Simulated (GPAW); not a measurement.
# Cost against accuracy in the optics of BN (Qingsongite)

Settings are changed, step by step, from a base run on BN (Qingsongite).

Method: DFT, LDA, plane-wave PAW (GPAW data sets), scalar-relativistic, RPA, optical limit, in GPAW 26.7.0.

## 1. The structure

The structure is cubic, space group F-43m (No. 216). The conventional cell has a = 3.615 Å, b = 3.615 Å, c = 3.615 Å, α = 90.00°, β = 90.00°, γ = 90.00°. N has 4 B at 1.57 Å nearest. B has 4 N at 1.57 Å nearest. Farther neighbours and most contacts between anions are not listed.

## 2. Ground state

The self-consistent density comes first; it also tells whether there is a gap, which decides the occupations and the need for a Drude term.

This step: DFT, LDA, plane-wave PAW (GPAW data sets), scalar-relativistic, ground state (GPAW 26.7.0).

The input, gs.py:

```python
from ase import Atoms
from ase.dft.bandgap import bandgap
from gpaw import GPAW, PW, FermiDirac

atoms = Atoms(['N', 'B'],
              cell=[[0.000000000000, 1.807500000000, 1.807500000000],
                    [1.807500000000, 0.000000000000, 1.807500000000],
                    [1.807500000000, 1.807500000000, 0.000000000000]],
              scaled_positions=[[0.750000000000, 0.750000000000, 0.750000000000],
                                [0.000000000000, 0.000000000000, 0.000000000000]],
              pbc=[True, True, True])
atoms.calc = GPAW(mode=PW(500), xc='LDA', kpts={'size': (11, 11, 11), 'gamma': True},
                  occupations=FermiDirac(0.05), maxiter=150, txt='gs.txt')
print('energy (eV)', atoms.get_potential_energy())
print('Fermi level (eV)', atoms.calc.get_fermi_level())
print('valence electrons', atoms.calc.get_number_of_electrons())
print('gap (eV)', bandgap(atoms.calc, output=None)[0])
print('direct gap (eV)', bandgap(atoms.calc, direct=True, output=None)[0])
atoms.calc.write('gs.gpw')
```

Command:

```console
OMP_NUM_THREADS=1 python gs.py
```

Numbers of over 12 decimals in the logs are rounded to 6 here.

The program printed:

```text
__  _  _
 | _ |_)|_||  |
 |__||  | ||/\| - 26.7.0

Versions:
  Python: 3.12.14
  ASE:    3.29.0
  Numpy:  2.5.5
  Scipy:  1.18.1
  Libxc:  7.0.0

Input parameters:
  mode=PW(ecut=500.0),
  kpts=MonkhorstPack(size=(11, 11, 11), gamma=True),
  maxiter=150,
  occupations=Occupations(name='fermi-dirac', width=0.05, fixmagmom=False),
  xc=XC(name='LDA')

Diagonalizing LCAO Hamiltonian
Converting LCAO to pw mode

[...]
|          6 |        18.544 |     0.000 |
|          7 |        20.192 |     0.000 |

Gap: 4.390 eV
Transition (v -> c):
  (s=0, k=0, n=3, [0.00, 0.00, 0.00]) -> (s=0, k=50, n=4, [0.45, 0.45, 0.00])
Direct/indirect transitions are different
Direct gap: 8.657 eV
Transition at: (s=0, k=0, n=3, [0.00, 0.00, 0.00])

--- standard output ---
energy (eV) -18.827654
Fermi level (eV) 12.082193
valence electrons 8.0
gap (eV) 4.389874
direct gap (eV) 8.656956
[key lines of the parts left out:]
Converged in 8 steps
Free energy:     -18.827654
dipole moment: (-3.785329, -3.785329, -3.785329)  # |e|*Ang
```

Wall time 3.6 s (1 thread of Intel Xeon 6975P-C (Granite Rapids), shared host); peak memory 0.12 GiB.

Read-outs, printed or worked out from the files:

- energy: -18.83 eV
- Fermi energy: 12.08 eV
- gap on the k-mesh: 4.390 eV
- direct gap on the mesh: 8.657 eV
- electrons: 8

There is a gap, 4.39 eV on this mesh (points off the mesh can give less), so no carriers' term is needed.

## 3. Bands for the response

At the fixed density, many empty bands are solved on the mesh of the response, since the spectrum sums over them.

This step: DFT, LDA, plane-wave PAW (GPAW data sets), scalar-relativistic, bands at fixed density (GPAW 26.7.0).

The input, nscf.py:

```python
from ase.dft.bandgap import bandgap
from gpaw import GPAW, FermiDirac

calc = GPAW('gs.gpw').fixed_density(kpts={'size': (24, 24, 24), 'gamma': True}, nbands=20, convergence={'bands': 14},
                                    occupations=FermiDirac(0.001), txt='nscf.txt')
print('gap (eV)', bandgap(calc, output=None)[0])
print('direct gap (eV)', bandgap(calc, direct=True, output=None)[0])
print('top band over the Fermi level (eV)', min(calc.get_eigenvalues(kpt=k)[13] for k in range(len(calc.get_ibz_k_points()))) - calc.get_fermi_level())
calc.write('full.gpw', mode='all')
```

Command:

```console
OMP_NUM_THREADS=1 python nscf.py
```

The program printed:

```text
Diagonalizing LCAO Hamiltonian
Converting LCAO to pw mode
convergence criteria:
- Maximum integral of absolute [eigenst]ate change: 4e-08 eV^2 / valence electron
maximum number of iterations: 150

SCF iterations
|iter     |      energy | eigst |  dens |
|iter:   1||             | +2.91 |       |
|iter:   2||             | +1.19 |       |
|iter:   3||             | -1.18 |       |
|iter:   4||             | -2.99 |       |
|iter:   5||             | -5.14 |       |
|iter:   6||             | -6.78 |       |
|iter:   7||             | -7.88c|       |
SCF steps: 7
  __  _  _
 | _ |_)|_||  |
 |__||  | ||/\| - 26.7.0

Versions:
  Python: 3.12.14
  ASE:    3.29.0
  Numpy:  2.5.5
  Scipy:  1.18.1
  Libxc:  7.0.0

Input parameters:
  mode=PW(ecut=500.0),
  convergence={'bands': 14},
  gpts=array([14, 14, 14]),
  kpts=MonkhorstPack(size=(24, 24, 24), gamma=True),
  maxiter=150,
  nbands=20,
  occupations=Occupations(name='fermi-dirac', width=0.001, fixmagmom=False),
  parallel={},
  xc=XC(name='LDA')

--- standard output ---
gap (eV) 4.285039
direct gap (eV) 8.656956
top band over the Fermi level (eV) 25.907561
```

Run time: 24 s. Hardware: 1 thread; peak memory 0.19 GiB.

Read-outs, printed or worked out from the files:

| Item | Value |
| --- | --- |
| gap on the k-mesh | 4.285 eV |

## 4. Dielectric function, RPA

Transitions between filled and empty bands, summed over the zone, give the optical response, so mesh, band count and broadening shape it.

The induced potential is part of this response.

This step: DFT, LDA, plane-wave PAW (GPAW data sets), scalar-relativistic, RPA, optical limit (GPAW 26.7.0).

The input, df.py:

```python
from gpaw.response.df import DielectricFunction

df = DielectricFunction('full.gpw', frequencies={'type': 'nonlinear', 'domega0': 0.03, 'omega2': 8},
                        ecut=50,
                        eta=0.15,
                        nbands=14,
                        txt='df.txt')
for direction in ['x']:
    df.get_dielectric_function(xc='RPA', direction=direction, filename=f'df_{direction}.csv')
```

Command:

```console
OMP_NUM_THREADS=1 python df.py
```

The program printed:

```text
Using integrator: PointIntegrator
NonLinearFrequencyDescriptor(from 0.000 to 64.819 eV, 497 points)
Nonperiodic BCs:  [False False False]
Using integrator: PointIntegrator
NonLinearFrequencyDescriptor(from 0.000 to 64.819 eV, 497 points)
Nonperiodic BCs:  [False False False]

Calculating chi0 body with:
    Ground state adapter containing:
    Number of spins: 1
    Number of kpoints: 13824
    Number of irreducible kpoints: 413
    Number of completely occupied states: 4
    Number of partially occupied states: 4

    Linear response parametrization:
    q_c: [0.0, 0.0, 0.0]
[...]
Calculating chi0 optical extensions with:
    Ground state adapter containing:
    Number of spins: 1
    Number of kpoints: 13824
    Number of irreducible kpoints: 413
    Number of completely occupied states: 4
    Number of partially occupied states: 4

    Linear response parametrization:
    Number of frequency points: 497
    Planewave cutoff: 50.0
    Number of bands: 14
    Number of planewaves: 15
    Broadening (eta): 0.15
Integrating chi0 head and wings.

Symmetries of q_c:
    Direct symmetries (Uq -> q): 24
    Indirect symmetries (TUq -> q): 24
In total 48 allowed symmetries.

413 groups of equivalent kpoints. 97.012442% reduction.

Integral kind: spectral function wings
```

It took 4.7 s on 1 thread; peak memory 0.22 GiB.

Numbers from this step:

| Property | Result |
| --- | --- |
| electronic dielectric constant ε∞, mean over x, y and z (by symmetry where fewer were run) | 4.580 |
| main peak of Im epsilon, first axis | 11.99 eV |

Values under the direct gap are tails of Lorentzian lines. Im ε, E ∥ x against photon energy; read off at these points:

```tsv
photon energy (eV)	Im ε, E ∥ x
0.0	0
0.5	0.00350
1.0	0.00707
1.5	0.0108
2.0	0.0148
2.5	0.0192
3.0	0.0241
3.5	0.0297
4.0	0.0363
4.5	0.0442
5.0	0.0539
5.5	0.0662
6.0	0.0825
6.5	0.105
7.0	0.138
7.5	0.192
8.0	0.299
8.5	0.674
9.0	2.40
9.5	4.97
10.0	7.00
10.5	7.88
11.0	9.55
11.5	12.3
12.0	14.2
12.5	11.2
13.0	8.06
13.5	6.32
14.0	5.68
14.5	6.52
15.0	5.24
15.5	4.74
16.0	4.31
16.5	3.25
17.0	2.70
17.5	2.67
18.0	2.08
18.5	1.59
19.0	1.64
19.5	1.32
```

The Im ε, E ∥ x has its highest peak at 12.0 eV. 

## 5. Local-field cutoff, 20 eV

The size of the dielectric matrix is changed.

Changes to df.py since step 4:

```diff
@@ -3,3 +3,3 @@
 df = DielectricFunction('full.gpw', frequencies={'type': 'nonlinear', 'domega0': 0.03, 'omega2': 8},
-                        ecut=50,
+                        ecut=20,
                         eta=0.15,
```

Command:

```console
OMP_NUM_THREADS=1 python df.py
```

The program printed:

```text
Using integrator: PointIntegrator
NonLinearFrequencyDescriptor(from 0.000 to 64.819 eV, 497 points)
Nonperiodic BCs:  [False False False]
Using integrator: PointIntegrator
NonLinearFrequencyDescriptor(from 0.000 to 64.819 eV, 497 points)
Nonperiodic BCs:  [False False False]

Calculating chi0 body with:
    Ground state adapter containing:
    Number of spins: 1
    Number of kpoints: 13824
    Number of irreducible kpoints: 413
    Number of completely occupied states: 4
    Number of partially occupied states: 4

    Linear response parametrization:
    q_c: [0.0, 0.0, 0.0]
[...]
Calculating chi0 optical extensions with:
    Ground state adapter containing:
    Number of spins: 1
    Number of kpoints: 13824
    Number of irreducible kpoints: 413
    Number of completely occupied states: 4
    Number of partially occupied states: 4

    Linear response parametrization:
    Number of frequency points: 497
    Planewave cutoff: 20.0
    Number of bands: 14
    Number of planewaves: 1
    Broadening (eta): 0.15
Integrating chi0 head and wings.

Symmetries of q_c:
    Direct symmetries (Uq -> q): 24
    Indirect symmetries (TUq -> q): 24
In total 48 allowed symmetries.

413 groups of equivalent kpoints. 97.012442% reduction.

Integral kind: spectral function wings
```

It took 5 s on 1 thread; peak memory 0.21 GiB.

Read-outs, printed or worked out from the files:

- electronic dielectric constant ε∞, mean over x, y and z (by symmetry where fewer were run): 4.760
- main peak of Im epsilon, first axis: 11.95 eV

The local-field cutoff is low, so local fields may not be converged.

The runs together. The Im ε by photon energy; read off at these points:

```tsv
photon energy (eV)	base run	local-field cutoff, 20 eV
0.0	0	0
0.5	0.00350	0.00376
1.0	0.00707	0.00760
1.5	0.0108	0.0116
2.0	0.0148	0.0159
2.5	0.0192	0.0207
3.0	0.0241	0.0260
3.5	0.0297	0.0320
4.0	0.0363	0.0391
4.5	0.0442	0.0477
5.0	0.0539	0.0583
5.5	0.0662	0.0717
6.0	0.0825	0.0896
6.5	0.105	0.114
7.0	0.138	0.151
7.5	0.192	0.211
8.0	0.299	0.330
8.5	0.674	0.756
9.0	2.40	2.72
9.5	4.97	5.59
10.0	7.00	7.77
10.5	7.88	8.64
11.0	9.55	10.5
11.5	12.3	13.6
12.0	14.2	15.4
12.5	11.2	11.6
13.0	8.06	8.37
13.5	6.32	6.34
14.0	5.68	5.96
14.5	6.52	6.80
15.0	5.24	5.32
15.5	4.74	4.58
16.0	4.31	4.18
16.5	3.25	3.06
17.0	2.70	2.59
17.5	2.67	2.57
18.0	2.08	1.96
18.5	1.59	1.51
19.0	1.64	1.56
19.5	1.32	1.24
```

ε∞ goes from 4.58 to 4.76 and the main peak stays at 12.0 eV, at about the same cost with the bands' step included (this step alone took 5 s, against 4.7 s).

## 6. Bootstrap kernel with scissors of 1.5 eV

A long-range kernel whose strength is iterated with ε.

This step: DFT, LDA, plane-wave PAW (GPAW data sets), scalar-relativistic, linear-response TDDFT with the bootstrap kernel, optical limit (GPAW 26.7.0).

The input, df.py:

```python
from gpaw.response.df import DielectricFunction

df = DielectricFunction('full.gpw', frequencies={'type': 'nonlinear', 'domega0': 0.03, 'omega2': 8},
                        ecut=50,
                        eta=0.15,
                        nbands=14,
                        eshift=1.5,
                        txt='df.txt')
for direction in ['x']:
    df.get_dielectric_function(xc='Bootstrap', direction=direction, filename=f'df_{direction}.csv')
```

Command:

```console
OMP_NUM_THREADS=1 python df.py
```

The program printed:

```text
Using integrator: PointIntegrator
NonLinearFrequencyDescriptor(from 0.000 to 64.819 eV, 497 points)
Nonperiodic BCs:  [False False False]
Using integrator: PointIntegrator
NonLinearFrequencyDescriptor(from 0.000 to 64.819 eV, 497 points)
Nonperiodic BCs:  [False False False]

Calculating chi0 body with:
    Ground state adapter containing:
    Number of spins: 1
    Number of kpoints: 13824
    Number of irreducible kpoints: 413
    Number of completely occupied states: 4
    Number of partially occupied states: 4

    Linear response parametrization:
    q_c: [0.0, 0.0, 0.0]
[...]
Calculating chi0 optical extensions with:
    Ground state adapter containing:
    Number of spins: 1
    Number of kpoints: 13824
    Number of irreducible kpoints: 413
    Number of completely occupied states: 4
    Number of partially occupied states: 4

    Linear response parametrization:
    Number of frequency points: 497
    Planewave cutoff: 50.0
    Number of bands: 14
    Number of planewaves: 15
    Broadening (eta): 0.15
Integrating chi0 head and wings.

Symmetries of q_c:
    Direct symmetries (Uq -> q): 24
    Indirect symmetries (TUq -> q): 24
In total 48 allowed symmetries.

413 groups of equivalent kpoints. 97.012442% reduction.

Integral kind: spectral function wings
```

Run time: 5.8 s. Hardware: 1 thread; peak memory 0.22 GiB.

Read-outs, printed or worked out from the files:

| Quantity | Value |
| --- | --- |
| electronic dielectric constant ε∞, mean over x, y and z (by symmetry where fewer were run) | 4.989 |
| main peak of Im epsilon, first axis | 11.03 eV |

The runs together. The Im ε by photon energy; read off at these points:

```tsv
photon energy (eV)	base run	bootstrap kernel with scissors of 1.5 eV
0.0	0	0
0.5	0.00350	0.00376
1.0	0.00707	0.00760
1.5	0.0108	0.0116
2.0	0.0148	0.0159
2.5	0.0192	0.0205
3.0	0.0241	0.0256
3.5	0.0297	0.0314
4.0	0.0363	0.0381
4.5	0.0442	0.0460
5.0	0.0539	0.0555
5.5	0.0662	0.0671
6.0	0.0825	0.0818
6.5	0.105	0.101
7.0	0.138	0.127
7.5	0.192	0.163
8.0	0.299	0.217
8.5	0.674	0.305
9.0	2.40	0.466
9.5	4.97	0.841
10.0	7.00	2.54
10.5	7.88	11.5
11.0	9.55	20.3
11.5	12.3	16.6
12.0	14.2	15.3
12.5	11.2	15.0
13.0	8.06	12.7
13.5	6.32	8.72
14.0	5.68	5.82
14.5	6.52	5.03
15.0	5.24	3.85
15.5	4.74	4.20
16.0	4.31	4.34
16.5	3.25	3.43
17.0	2.70	3.08
17.5	2.67	2.88
18.0	2.08	2.11
18.5	1.59	1.90
19.0	1.64	1.88
19.5	1.32	1.46
```

ε∞ goes from 4.58 to 4.99 and the main peak, at 12.0 eV before, now lies at 11.0 eV, at about the same cost with the bands' step included (this step alone took 5.8 s, against 4.7 s). Kernel and scissors change together here, so their effects are mixed.

## 7. Long-range kernel, α = 0.5 with scissors of 0.5 eV

The long-range kernel −α/q² adds an attraction of electron and hole with one typed parameter; it suits continuum excitons, not bound series.

This step: DFT, LDA, plane-wave PAW (GPAW data sets), scalar-relativistic, linear-response TDDFT with the long-range kernel, α = 0.5, optical limit (GPAW 26.7.0).

The input, df.py:

```python
from gpaw.response.df import DielectricFunction

df = DielectricFunction('full.gpw', frequencies={'type': 'nonlinear', 'domega0': 0.03, 'omega2': 8},
                        ecut=50,
                        eta=0.15,
                        nbands=14,
                        eshift=0.5,
                        txt='df.txt')
for direction in ['x']:
    df.get_dielectric_function(xc='LR0.5', direction=direction, filename=f'df_{direction}.csv')
```

Command:

```console
OMP_NUM_THREADS=1 python df.py
```

The program printed:

```text
Using integrator: PointIntegrator
NonLinearFrequencyDescriptor(from 0.000 to 64.819 eV, 497 points)
Nonperiodic BCs:  [False False False]
Using integrator: PointIntegrator
NonLinearFrequencyDescriptor(from 0.000 to 64.819 eV, 497 points)
Nonperiodic BCs:  [False False False]

Calculating chi0 body with:
    Ground state adapter containing:
    Number of spins: 1
    Number of kpoints: 13824
    Number of irreducible kpoints: 413
    Number of completely occupied states: 4
    Number of partially occupied states: 4

    Linear response parametrization:
    q_c: [0.0, 0.0, 0.0]
[...]
Calculating chi0 optical extensions with:
    Ground state adapter containing:
    Number of spins: 1
    Number of kpoints: 13824
    Number of irreducible kpoints: 413
    Number of completely occupied states: 4
    Number of partially occupied states: 4

    Linear response parametrization:
    Number of frequency points: 497
    Planewave cutoff: 50.0
    Number of bands: 14
    Number of planewaves: 15
    Broadening (eta): 0.15
Integrating chi0 head and wings.

Symmetries of q_c:
    Direct symmetries (Uq -> q): 24
    Indirect symmetries (TUq -> q): 24
In total 48 allowed symmetries.

413 groups of equivalent kpoints. 97.012442% reduction.

Integral kind: spectral function wings
```

Wall time 4.7 s (1 thread); peak memory 0.22 GiB.

Read-outs, printed or worked out from the files:

```
electronic dielectric constant ε∞, mean over x, y and z (by symmetry where fewer were run) : 5.002
main peak of Im epsilon, first axis                                                        : 11.60 eV
```

The runs together. Im ε against photon energy; read off at these points:

```tsv
photon energy (eV)	base run	long-range kernel, α = 0.5 with scissors of 0.5 eV
0.0	0	0
1.0	0.00707	0.00841
2.0	0.0148	0.0176
3.0	0.0241	0.0288
4.0	0.0363	0.0435
5.0	0.0539	0.0648
6.0	0.0825	0.0995
7.0	0.138	0.166
8.0	0.299	0.332
9.0	2.40	1.47
10.0	7.00	12.6
11.0	9.55	13.6
11.6	13.1	15.1
12.0	14.2	14.8
13.0	8.06	7.49
14.0	5.68	4.59
14.5	6.52	4.76
15.0	5.24	5.05
16.0	4.31	3.57
17.0	2.70	2.43
18.0	2.08	2.11
19.0	1.64	1.29
```

ε∞ goes from 4.58 to 5.00 and the main peak goes from 12.0 to 11.6 eV, at about the same cost with the bands' step included (this step alone took 4.7 s, against 4.7 s). Kernel and scissors change together here, so their effects are mixed.

(Continued in part 2 of 2.)

[Machine, clock and banner lines and Python warnings are left out of the logs.]

[Logs are printed without paths, hosts, clocks, repeated set-up lines and the standing remarks that a program may print on its own settings, such as how far it seeks lower states.]

[Hosts, paths, dates, database ids (printed as entryN), source tags and the programs' standing remarks are cut or masked in the printed files.]
